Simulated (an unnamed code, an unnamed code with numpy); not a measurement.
# Strain and the band edges of HfO2, part 2 of 2

Aim: how do the band edges of HfO2 move and split under small strains? The cell was relaxed beforehand at this level; its volume lies 0.5 % over that of the starting entry.

unnamed code; DFT PBEsol, scalar-relativistic, plane waves, PAW; PAW set soft_1.

So far. Step 5 (Strained cell: uniform, -0.5 %): The pressure is 3.55 GPa.

### Step 11. Strained cell: along z, -0.5 %

The cell differs from the one that the last finished run ended in (c 4.917 → 4.868 Å).

input.yaml reads:

```yaml
crystal:
  lattice:
    - [5.1319864902, 0.0, 0.0]
    - [0.0, 5.135450207, 0.0]
    - [0.0, 0.0, 4.8682806568]
  atoms:
    - { symbol: Hf, position: [0.279838828, 0.2800112012, 0.7281716706] }
    - { symbol: Hf, position: [0.779838828, 0.2199887988, 0.2718283294] }
    - { symbol: Hf, position: [0.720161172, 0.7199887988, 0.7281716706] }
    - { symbol: Hf, position: [0.220161172, 0.7800112012, 0.2718283294] }
    - { symbol: O, position: [0.5, 0.5, 0.4221265368] }
    - { symbol: O, position: [0.0, 0.0, 0.5778734632] }
    - { symbol: O, position: [0.5, 0.0, 0.5004284616] }
    - { symbol: O, position: [0.0, 0.5, 0.4995715384] }
    - { symbol: O, position: [0.3247906308, 0.6743387127, 0.8937380673] }
    - { symbol: O, position: [0.8247906308, 0.8256612873, 0.1062619327] }
    - { symbol: O, position: [0.6752093692, 0.3256612873, 0.8937380673] }
    - { symbol: O, position: [0.1752093692, 0.1743387127, 0.1062619327] }
kpoints:
  mp_grid: { grid: [4, 4, 4] }
hamiltonian:
  xc: pbesol
  pseudopotentials: { kind: paw, paw: { folder: soft_1 }, xc_functional: pbe }
scf:
  occupations: { method: gaussian, width: 0.01 }
  n_extra_bands: 12
output:
  forces: true
  stress: true
  eigenvalues: true
  eigenstates: { kpoints: [[0.0, 0.0, 0.5], [0.0, 0.0, 0.0], [0.0, 0.0, 0.5]] }
  write_potential: true
  volumetric_format: npy
basis:
  ecutwfc: 600.0
relax:
  adjacent_minimum: "off"
  f_tol: 0.002
  max_steps: 30
```

Started as:

```console
$ dft run input.yaml --threads 8 --pin off --max-ram 16384MiB --backend cpu --events-out ev --progress --plain --runs-dir out
```

The job ended after 34 s (8 threads of Arm Neoverse V1, shared host; peak memory 1.2 GiB).

From the run's Fermi level; bands 1 to 76 are filled. Levels at the listed points:

```
k1  k2   k3  band 74 (eV)  band 75 (eV)  band 76 (eV)  band 77 (eV)  band 78 (eV)  band 79 (eV)
 0   0  0.5        -2.571        -1.844        -1.843         1.843         2.951         3.669
 0   0    0        -1.994        -1.987        -1.987         2.172          2.66         3.139
 0   0  0.5        -2.571        -1.844        -1.843         1.843         2.951         3.669
```

### Step 12. Deformation potentials

Levels of different cells share no zero. Differences between bands need none; single edges are taken against the potential at the nuclei and a deep semicore band.

This step: DFT PBEsol, scalar-relativistic, plane waves, PAW; PAW set soft_1 (unnamed code with numpy post-processing).

Numbers from this step:

```yaml
modulus_for_uniform_scaling_voigt: 228.7 GPa
conduction_volume_potential: 3.453 eV, from the deepest semicore band
valence_volume_potential: 4.811 eV, from the deepest semicore band
longitudinal_constants: 256.7, 256.6, 345.9 GPa, along x, y and z of the run's Cartesian frame, ions relaxed
effective_acoustic_potentials: 4.51, 4.87 eV, electrons and holes, as the scattering model takes them: the volume part, with a shear part where a uniaxial potential or b and d were obtained; below cubic symmetry the r.m.s. over the strain directions that were run, each counted once
bulk_modulus: 227 GPa
volume_deformation_potential_of_the_gap: -1.359 eV, dE_gap/dlnV
pressure_coefficient_of_the_gap: 8 meV/GPa
```

Central differences at +-0.005; hydro per unit volume strain; mean over a degenerate set; potential at the nuclei: smooth potential under a Gaussian of 0.2 Å, mean over atoms; neither reference gives absolute potentials. Deformation, by row:

```
strain        band  point  kx (Å⁻¹)  ky (Å⁻¹)  kz (Å⁻¹)  dE/d(strain), from the electrostatic potential at the nuclei (eV)  the same from the deepest semicore band (eV)  lowest branch less the mean (eV)  highest branch less the mean (eV)
 hydro  conduction      Z         0         0    -0.642                                                              1.216                                         3.453                                 -                                  -
 hydro  conduction      Γ         0         0         0                                                             -0.733                                         1.504                                 -                                  -
 hydro     valence      Z         0         0    -0.642                                                              2.575                                         4.811                            -0.038                              0.038
    xx  conduction      Z         0         0    -0.642                                                             -0.754                                         1.355                                 -                                  -
    xx  conduction      Γ         0         0         0                                                              0.694                                         2.803                                 -                                  -
    xx     valence      Z         0         0    -0.642                                                              2.516                                         4.625                            -0.621                              0.621
    yy  conduction      Z         0         0    -0.642                                                             -0.589                                         1.509                                 -                                  -
    yy  conduction      Γ         0         0         0                                                              0.742                                          2.84                                 -                                  -
    yy     valence      Z         0         0    -0.642                                                              2.446                                         4.544                            -0.671                              0.671
    zz  conduction      Z         0         0    -0.642                                                              5.059                                         7.545                                 -                                  -
    zz  conduction      Γ         0         0         0                                                             -3.612                                        -1.126                                 -                                  -
    zz     valence      Z         0         0    -0.642                                                              2.825                                         5.311                            -0.139                              0.139
```

One per cent more volume, by uniform scaling, moves the gap of 3.70 eV by -14 meV.

### Step 13. Results

```json
{
  "modulus for uniform scaling (Voigt)": "228.7 GPa",
  "conduction volume potential": "3.453 eV, from the deepest semicore band",
  "valence volume potential": "4.811 eV, from the deepest semicore band",
  "longitudinal constants": "256.7, 256.6, 345.9 GPa, along x, y and z of the run's Cartesian frame, ions relaxed",
  "effective acoustic potentials": "4.51, 4.87 eV, electrons and holes, as the scattering model takes them: the volume part, with a shear part where a uniaxial potential or b and d were obtained; below cubic symmetry the r.m.s. over the strain directions that were run, each counted once",
  "bulk modulus": "227 GPa",
  "volume deformation potential of the gap": "-1.359 eV, dE_gap/dlnV",
  "pressure coefficient of the gap": "8 meV/GPa"
}
```

In words: The gap changes by -1.36 eV per unit of uniform volume strain, and by 8 meV per GPa of hydrostatic pressure. Uniform shrinking of the cell opens the gap. Pressure strains the axes unevenly, so the pressure coefficient follows from the strain along each axis and is not the volume potential over the bulk modulus. Differences between bands need no reference. Shifts of a single edge depend on the reference, and neither one used here is absolute. Spin–orbit coupling is left out, which can shift and split bands of the heavier elements. The PAW files were made for PBE, whichever functional acts on the valence electrons. Below cubic symmetry pressure strains the axes unequally, so the pressure coefficient is built from the potentials along the axes and differs from −a/B. The relaxation ended in space group P-42_1m.

[Launcher and loader lines and one remark on files are left out of these logs.]

[Logs are printed without paths, hosts, clocks, repeated set-up lines and the standing remarks that a program may print on its own settings, such as how far it seeks lower states.]

[Hosts, paths, dates, database ids (printed as entryN), source tags and the programs' standing remarks are cut or masked in the printed files.]
